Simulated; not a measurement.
# Collinear magnetic orders of KFeSe2

Does KFeSe2 prefer parallel or opposed moments?

Method: PBEsol with U = 4.5 eV on Fe d; plane-wave spin-polarised DFT, collinear, default PAW files, self-consistent single point.

## (1) Set-up

It takes space group C2/c (No. 15, monoclinic). The conventional cell has a = 7.334 Å, b = 11.481 Å, c = 5.550 Å, α = 90.00°, β = 112.39°, γ = 90.00°. K has 8 Se at 3.42 to 3.53 Å nearest. Fe has 4 Se at 2.33 to 2.35 Å nearest. Nearest to Se lie 2 Fe at 2.33 to 2.35 Å and 4 K at 3.42 to 3.53 Å. Farther neighbours and most contacts between anions are not listed.

Coordinates:

```cif
data_structure
_symmetry_space_group_name_H-M 'P 1'
_symmetry_Int_Tables_number 1
_cell_length_a 6.8120
_cell_length_b 6.8120
_cell_length_c 5.5498
_cell_angle_alpha 101.833
_cell_angle_beta 101.833
_cell_angle_gamma 114.859
_cell_volume 216.05
loop_
_atom_site_label
_atom_site_type_symbol
_atom_site_fract_x
_atom_site_fract_y
_atom_site_fract_z
_atom_site_occupancy
K1 K 0.36309 0.63691 0.75000 1
K2 K 0.63691 0.36309 0.25000 1
Fe3 Fe 0.99613 0.00387 0.75000 1
Fe4 Fe 0.00387 0.99613 0.25000 1
Se5 Se 0.08515 0.31420 0.10531 1
Se6 Se 0.68580 0.91485 0.39469 1
Se7 Se 0.91485 0.68580 0.89469 1
Se8 Se 0.31420 0.08515 0.60531 1
```

## (2) Order 1, typed as ferro ++

The density is converged from the given moments; the state reached depends on that start.

All moments start parallel, the simplest order.

File input.yaml:

```yaml
crystal:
  lattice:
    - [3.6671331663, -5.7406638572, 0.0]
    - [3.6671331663, 5.7406638572, 0.0]
    - [-2.1139995047, 0.0, 5.1313743745]
  atoms:
    - { symbol: K, position: [0.36309222, 0.63690778, 0.75] }
    - { symbol: K, position: [0.63690778, 0.36309222, 0.25] }
    - { symbol: Fe, position: [0.99613076, 0.00386924, 0.75], spin: 4.0 }
    - { symbol: Fe, position: [0.00386924, 0.99613076, 0.25], spin: 4.0 }
    - { symbol: Se, position: [0.0851529, 0.31419707, 0.10530525] }
    - { symbol: Se, position: [0.68580293, 0.9148471, 0.39469475] }
    - { symbol: Se, position: [0.9148471, 0.68580293, 0.89469475] }
    - { symbol: Se, position: [0.31419707, 0.0851529, 0.60530525] }
magnetization:
  spin_polarized: true
kpoints:
  mp_grid: { grid: [6, 6, 6] }
hamiltonian:
  xc: pbesol
  hubbard:
    sites: [{ species: Fe, l: d, u_eff: 4.5 }]
    projectors: ortho-atomic
scf:
  occupations: { method: fermi_dirac, width: 0.1 }
checkpoint:
  write: ground.run
  compress: false
  write_wavefunctions: false
  write_every: 100000
```

Started as:

```
$ dft run input.yaml --threads 4 --pin off --max-ram 8192MiB --backend cpu --events-out ev --progress --plain --runs-dir out
```

Numbers of over 12 decimals in the logs are rounded to 6 here.

The program printed:

```text
Engine: dft, x86_64-unknown-linux-gnu
Pseudopotentials: kind: paw
Pseudopotential: K, paw, valence charge 9, recommended cutoff 420 eV (normal), K.paw
Pseudopotential: Fe, paw, valence charge 16, recommended cutoff 420 eV (normal), Fe.paw
Pseudopotential: Se, paw, valence charge 16, recommended cutoff 420 eV (normal), Se.paw
Functional definition: PBEsol
  exchange = pbesol_x
  correlation = pbesol_c
Crystal: 8 atoms, lattice volume = 216.049 Å³
Basis set: ecut = 420 eV, 4221 PW (Γ)
Bands: 74, of which v1, the nominal top of the filled ones, is band 57 counted from 1 (56 counted from 0)
Symmetry: 4 space group operations
Space group: C2/c (ITA 15), of the structure as read, at distance tolerance 6.0e-5 Å
Magnetic group: BNS 15.85 (UNI 92), of the structure as read, at distance tolerance 6.0e-5 Å
k-points: 68 of 216
Non-local potential: K, projectors of the file, l = 0: 3, l = 1: 2, l = 2: 2
Non-local potential: Fe, projectors of the file, l = 0: 3, l = 1: 2, l = 2: 3, l = 3: 1
Non-local potential: Se, projectors of the file, l = 0: 2, l = 1: 2, l = 2: 3, l = 3: 1
PAW form: soft (Blöchl's): semilocal exchange-correlation on the pseudo side does not see the compensation charge
PAW frozen core: K, regenerated for the run's functional, and the local potential with it (the file was generated under x = pbe(κ = 0.804, μ = 0.219515), c = pbe(β = 0.066725))
PAW frozen core: Fe, regenerated for the run's functional, and the local potential with it (the file was generated under x = pbe(κ = 0.804, μ = 0.219515), c = pbe(β = 0.066725))
PAW frozen core: Se, regenerated for the run's functional, and the local potential with it (the file was generated under x = pbe(κ = 0.804, μ = 0.219515), c = pbe(β = 0.066725))
PAW one-centre angular grid: K, 110 points (default); XC on 64 Gauss nodes
PAW one-centre angular grid: Fe, 590 points (default); XC on 64 Gauss nodes
PAW one-centre angular grid: Se, 590 points (default); XC on 64 Gauss nodes
Initial density: superposition of atomic densities (chi_scale 0.1, normalization cell, long waves kept (reshape's long-wave potential 0.01 eV rms))
Starting moments: Σ|m| = 8 μB on 2 of 8 sites
Initial wavefunctions: pseudopotential atomic-orbital guess
Functional: x = pbesol(κ = 0.804, μ = 0.123457), c = pbesol(β = 0.046)
SCF iter   1: F=—  HF=-33628.439884 eV  |F-HF|=—  |Δ(HF+E_count)|=         —  Δρ=9.16e-2 (↑2.35e-2 ↓9.16e-2)  dr2=3.40e1  dr2_m=3.40e0  M=5.829 μB ∫|m|=6.039 μB  β_m=0.30  ethr=3.10e-3  ⟨swp⟩=6.6  Hψ=38776  notcnv=0  defer=375
preconditioner: auto → Kerker (q_TF=auto, 2.453 Å⁻¹)  [metal: Δε(μ)=0.004 eV  Ē_g=11.565 eV  σ=0.100 eV  W_gap=0.01  n_scr=54 (ndim 8)  ℏωp=18.6 eV  f_vac=0.063  D(μ)=4.66/eV (n_scr^D=28)]
spin=Collinear: Kerker preconditioning applied to the charge; magnetization (m = ρ↑ − ρ↓) channel mixes plain (no charge-response kernel on spin).
SCF iter   2: F=—  HF=-33627.139216 eV  |F-HF|=—  |Δ(HF+E_count)|=    1.30e0  Δρ=4.64e-2 (↑2.04e-2 ↓4.64e-2)  dr2=8.31e0  dr2_m=6.12e-1  M=8.907 μB ∫|m|=8.963 μB  β_m=1.00  ethr=3.10e-3  ⟨swp⟩=3.4  Hψ=22117  notcnv=0  defer=875
SCF iter   3: F=—  HF=-33626.173076 eV  |F-HF|=—  |Δ(HF+E_count)|=   9.66e-1  Δρ=1.78e-2 (↑1.78e-2 ↓1.32e-2)  dr2=2.49e0  dr2_m=6.10e-2  M=8.390 μB ∫|m|=8.522 μB  β_m=0.30  ethr=3.10e-3  ⟨swp⟩=2.6  Hψ=18782  notcnv=0  defer=844
SCF iter   4: F=—  HF=-33626.284000 eV  |F-HF|=—  |Δ(HF+E_count)|=   1.11e-1  Δρ=5.59e-2 (↑1.15e-2 ↓5.59e-2)  dr2=9.15e0  dr2_m=1.35e0  M=6.604 μB ∫|m|=6.929 μB  β_m=0.30  ethr=2.18e-3  ⟨swp⟩=4.0  Hψ=20557  notcnv=0  defer=837
SCF iter   5: F=—  HF=-33625.821019 eV  |F-HF|=—  |Δ(HF+E_count)|=   4.63e-1  Δρ=1.21e-2 (↑6.38e-3 ↓1.21e-2)  dr2=8.81e-1  dr2_m=2.98e-2  M=8.002 μB ∫|m|=8.198 μB  β_m=1.00  ethr=2.18e-3  ⟨swp⟩=3.2  Hψ=21841  notcnv=0  defer=788
SCF iter   6: F=—  HF=-33625.767034 eV  |F-HF|=—  |Δ(HF+E_count)|=   5.40e-2  Δρ=5.43e-3 (↑5.43e-3 ↓4.28e-3)  dr2=4.90e-2  dr2_m=4.13e-2  M=7.568 μB ∫|m|=7.853 μB  β_m=0.30  ethr=7.73e-4  ⟨swp⟩=2.2  Hψ=12415  notcnv=0  defer=782
SCF iter   7: F=—  HF=-33625.832765 eV  |F-HF|=—  |Δ(HF+E_count)|=   6.57e-2  Δρ=5.21e-3 (↑4.78e-3 ↓5.21e-3)  dr2=1.47e-2  dr2_m=4.39e-2  M=7.407 μB ∫|m|=7.735 μB  β_m=0.30  ethr=4.29e-5  ⟨swp⟩=2.1  Hψ=13070  notcnv=0  defer=771
SCF iter   8: F=—  HF=-33625.892399 eV  |F-HF|=—  |Δ(HF+E_count)|=   5.96e-2  Δρ=4.61e-3 (↑4.61e-3 ↓3.51e-3)  dr2=5.23e-3  dr2_m=3.19e-2  M=7.309 μB ∫|m|=7.674 μB  β_m=0.30  ethr=1.29e-5  ⟨swp⟩=2.0  Hψ=18523  notcnv=0  defer=771
SCF iter   9: F=—  HF=-33625.933648 eV  |F-HF|=—  |Δ(HF+E_count)|=   4.12e-2  Δρ=6.72e-3 (↑3.81e-3 ↓6.72e-3)  dr2=3.37e-2  dr2_m=5.35e-2  M=7.082 μB ∫|m|=7.512 μB  β_m=0.30  ethr=4.59e-6  ⟨swp⟩=2.0  Hψ=17532  notcnv=0  defer=768
SCF iter  10: F=—  HF=-33625.974814 eV  |F-HF|=—  |Δ(HF+E_count)|=   4.12e-2  Δρ=7.23e-3 (↑3.42e-3 ↓7.23e-3)  dr2=5.95e-2  dr2_m=5.34e-2  M=6.922 μB ∫|m|=7.413 μB  β_m=0.30  ethr=4.59e-6  ⟨swp⟩=2.0  Hψ=16964  notcnv=0  defer=766
[...]
spin-set hold released at iteration 15 (site moments' squared step at or under half its running peak, from the soft ceiling on): the magnetisation degrees of freedom join the quasi-Newton model from the next iteration; the mixer history was flushed
[...]
SCF 1 converged in 66 iterations: F = -33626.264927 eV  dr2 = 7.46e-9
  greatest PAW one-centre occupation: 1.003 electrons in one spin orbital (limit 2), on the Fe atom at site 3 (counted from 0), in its partial waves of l = 1
Symmetry: 2 space group operations
k-points: 68 of 216 (time reversal used)
Initial density: read from a saved state, or passed on in memory by an earlier SCF of this step, an earlier step, the calling program or the single point that the run made first
Starting moments: Σ|m| = 8 μB on 2 of 8 sites; this step starts from the density that it was given
Initial wavefunctions: those read from a saved state, or passed on in memory by an earlier step or the calling program
[...]
preconditioner: auto → Kerker (q_TF=auto, 2.453 Å⁻¹)  [metal: Δε(μ)=0.010 eV  Ē_g=11.503 eV  σ=0.100 eV  W_gap=0.03  n_scr=54 (ndim 8)  ℏωp=18.6 eV  f_vac=0.127  D(μ)=2.59/eV (n_scr^D=12)]
spin=Collinear: Kerker preconditioning applied to the charge; magnetization (m = ρ↑ − ρ↓) channel mixes plain (no charge-response kernel on spin).
[...]
SCF iter   3: F=—  HF=-33626.282078 eV  |F-HF|=—  |Δ(HF+E_count)|=   4.42e-3  Δρ=1.63e-4 (↑1.63e-4 ↓8.99e-5)  dr2=7.52e-5  dr2_m=1.35e-5  M=6.004 μB ∫|m|=7.055 μB  ethr=8.77e-7  ⟨swp⟩=1.0  Hψ=28635  notcnv=0
SCF iter   4: F=—  HF=-33626.282264 eV  |F-HF|=—  |Δ(HF+E_count)|=   1.87e-4  Δρ=1.47e-5 (↑1.47e-5 ↓1.34e-5)  dr2=1.16e-6  dr2_m=3.50e-8  M=6.004 μB ∫|m|=7.037 μB  ethr=1.25e-7  ⟨swp⟩=1.0  Hψ=20672  notcnv=0
SCF iter   5: F=-33626.282265 eV  HF=-33626.282265 eV  |F-HF|=2.37e-8  |Δ(HF+E_count)|=   3.04e-7  Δρ=2.56e-6 (↑2.56e-6 ↓1.62e-6)  dr2=2.99e-8  dr2_m=1.78e-9  M=6.004 μB ∫|m|=7.036 μB  ethr=8.77e-11  ⟨swp⟩=2.0  Hψ=28485  notcnv=0
SCF iter   6: F=-33626.282265 eV  HF=-33626.282265 eV  |F-HF|=2.36e-8  |Δ(HF+E_count)|=  5.09e-11  Δρ=2.56e-6 (↑2.56e-6 ↓1.61e-6)  dr2=2.97e-8  dr2_m=1.78e-9  M=6.004 μB ∫|m|=7.036 μB  ethr=2.62e-11  ⟨swp⟩=1.0  Hψ=32478  notcnv=0
SCF 2 converged in 6 iterations: F = -33626.282265 eV  dr2 = 2.97e-8
  greatest PAW one-centre occupation: 1.003 electrons in one spin orbital (limit 2), on the Fe atom at site 2 (counted from 0), in its partial waves of l = 1
iter 1 solved again at ethr=2.61e-11 eV; its pass at ethr=3.10e-3 eV (dr2=2.97e-8 eV) is discarded
SCF iter   1: F=—  HF=-33626.282265 eV  |F-HF|=—  |Δ(HF+E_count)|=         —  Δρ=2.56e-6 (↑2.56e-6 ↓1.61e-6)  dr2=2.97e-8  dr2_m=1.78e-9  M=6.004 μB ∫|m|=7.036 μB  β_m=0.30  ethr=2.61e-11  ⟨swp⟩=1.6  Hψ=30898  notcnv=0
preconditioner: auto → Kerker (q_TF=auto, 2.453 Å⁻¹)  [metal: Δε(μ)=0.015 eV  Ē_g=11.523 eV  σ=0.100 eV  W_gap=0.04  n_scr=54 (ndim 8)  ℏωp=18.6 eV  f_vac=0.127  D(μ)=2.64/eV (n_scr^D=12)]
spin=Collinear: Kerker preconditioning applied to the charge; magnetization (m = ρ↑ − ρ↓) channel mixes plain (no charge-response kernel on spin).
SCF iter   2: F=-33626.282265 eV  HF=-33626.282265 eV  |F-HF|=1.12e-8  |Δ(HF+E_count)|=   4.52e-9  Δρ=1.41e-6 (↑1.41e-6 ↓1.18e-6)  dr2=1.52e-8  dr2_m=1.18e-9  M=6.004 μB ∫|m|=7.036 μB  ethr=2.60e-11  ⟨swp⟩=6.4  Hψ=29744  notcnv=0
SCF 3 converged in 2 iterations: F = -33626.282265 eV  dr2 = 1.52e-8
Symmetry: 1 space group operations
k-points: 112 of 216 (time reversal used)
iter 1 solved again at ethr=1.33e-11 eV; its pass at ethr=8.77e-7 eV (dr2=1.51e-8 eV) is discarded
SCF iter   1: F=—  HF=-33626.282265 eV  |F-HF|=—  |Δ(HF+E_count)|=         —  Δρ=1.40e-6 (↑1.40e-6 ↓1.18e-6)  dr2=1.51e-8  dr2_m=1.18e-9  M=6.004 μB ∫|m|=7.036 μB  ethr=1.33e-11  ⟨swp⟩=1.0  Hψ=67797  notcnv=0
spin=Collinear: Kerker preconditioning applied to the charge; magnetization (m = ρ↑ − ρ↓) channel mixes plain (no charge-response kernel on spin).
SCF iter   2: F=-33626.282264 eV  HF=-33626.282265 eV  |F-HF|=7.96e-8  |Δ(HF+E_count)|=   1.35e-8  Δρ=2.35e-6 (↑1.68e-6 ↓2.35e-6)  dr2=8.67e-8  dr2_m=5.35e-10  M=6.004 μB ∫|m|=7.036 μB  ethr=1.33e-11  ⟨swp⟩=1.0  Hψ=56224  notcnv=0
SCF 4 converged in 2 iterations: F = -33626.282264 eV  dr2 = 8.67e-8
SCF converged after 2 iterations
Stability not told: the SCF's own minimisation came to no verdict on its close; the lowest value that the minimisation read is 9.4e-2 (residual 1.6e-2): no lower mode is shown, and none is ruled out
Magnetization: 6.0039 μB (60.0019 up, 53.9981 down)
Absolute magnetization: 7.0207 μB (∫|ρ↑−ρ↓|, with the PAW one-centre terms)
Spin contamination: 0.6892 ħ² per cell (⟨S²⟩ above its minimum at these occupations)
Per-site moments (μB) at R_I (Å): [(0.010082, 1.411888), (0.010082, 1.411888), (2.982007, 0.962723), (2.982007, 0.962723), (-0.077115, 0.962723), (-0.073150, 0.962723), (-0.073150, 0.962723), (-0.077115, 0.962723)]
Free energy (F): -33626.282265 eV
Harris-Foulkes:  -33626.282265 eV  (|F-HF|=1.12e-8)
Internal energy: -33626.192578 eV  (E = F + TS)
E sigma→0 (E₀):  -33626.237421 eV
Entropy (-TS):   -0.089687 eV (-11.211 meV/atom)
Fermi energy:    6.106227 eV
--- Per-component energies (eV) ---
  E_band       = -2641.664384
  E_kinetic    = 1674.366211
  E_local      = -20669.616338  (includes V_loc(G=0)·N_el)
  E_nonlocal   = -1890.486370
  E_hartree    = 9536.360611
  E_xc         = -910.593288
  E_vxc        = -1017.240818  (∫ρ·V_xc dr)
  E_hubbard    = 3.990942  (on-site DFT+U / exact-exchange correction)
  E_vhub       = -21.754434  (the Hubbard potential's part of the band-sum identity)
  E_paw        = -11670.253935  (= ΣΔE_a)
  E_vpaw       = 210.350115  (= ΣTr[D̂ρ^β])
  E_aug_tail   = -0.000748  (compensation charges beyond the density's cutoff)
  E_ewald      = -9704.567638
  E_core_change = 4.607975  (= ΣΔE_core)
  E_smearing   = -0.089687  (= −TS)
  E_closure    = -0.000000  (closes the sum)
  Σ components = -33626.282265   (vs F -33626.282265, Δ=0.00e0)
--- Band table (eV; the first three rows and the last of 136) ---
  k-point 0 ↑: bands = [... 53 lower, 4.0300, 4.2548, 4.4232, 4.4500, 4.6951, 5.7174, 6.4770, 6.7122, ... 13 higher]
  k-point 1 ↑: bands = [... 53 lower, 3.9127, 4.4653, 4.5878, 4.6714, 5.1282, 5.6646, 6.1652, 6.6393, ... 13 higher]
  k-point 2 ↑: bands = [... 53 lower, 3.5262, 4.8102, 4.9158, 5.1321, 5.4564, 5.6576, 5.9925, 6.5226, ... 13 higher]
  k-point 67 ↓: bands = [... 53 lower, 5.3269, 7.6473, 7.6473, 8.0869, 8.0869, 8.8571, 8.8571, 9.1935, ... 13 higher]
Occupation matrices written to <dir>
```

The job ended after 5 min (4 threads of Intel Xeon 6975P-C (Granite Rapids), shared host; peak memory 5.5 GiB; 19 min of CPU time).

Site moment by atom:

```
atom  site moment (μB)
  K1              0.01
  K2              0.01
 Fe3              2.98
 Fe4              2.98
 Se5             -0.08
 Se6             -0.07
 Se7             -0.07
 Se8             -0.08
```

The run ends ferromagnetic, with moments up to 2.98 μB.

[end of part 1 of 3]

[Logs and program files are shortened in this print: banners, set-up blocks, solver, clock and traceback lines can be left out without a mark of their own.]

[Logs are printed without paths, hosts, clocks, repeated set-up lines and the standing remarks that a program may print on its own settings, such as how far it seeks lower states.]

[Hosts, paths, dates, database ids (printed as entryN), source tags and the programs' standing remarks are cut or masked in the printed files.]

[Where a cell is said to come from a database of computed structures, the database is the Materials Project.]
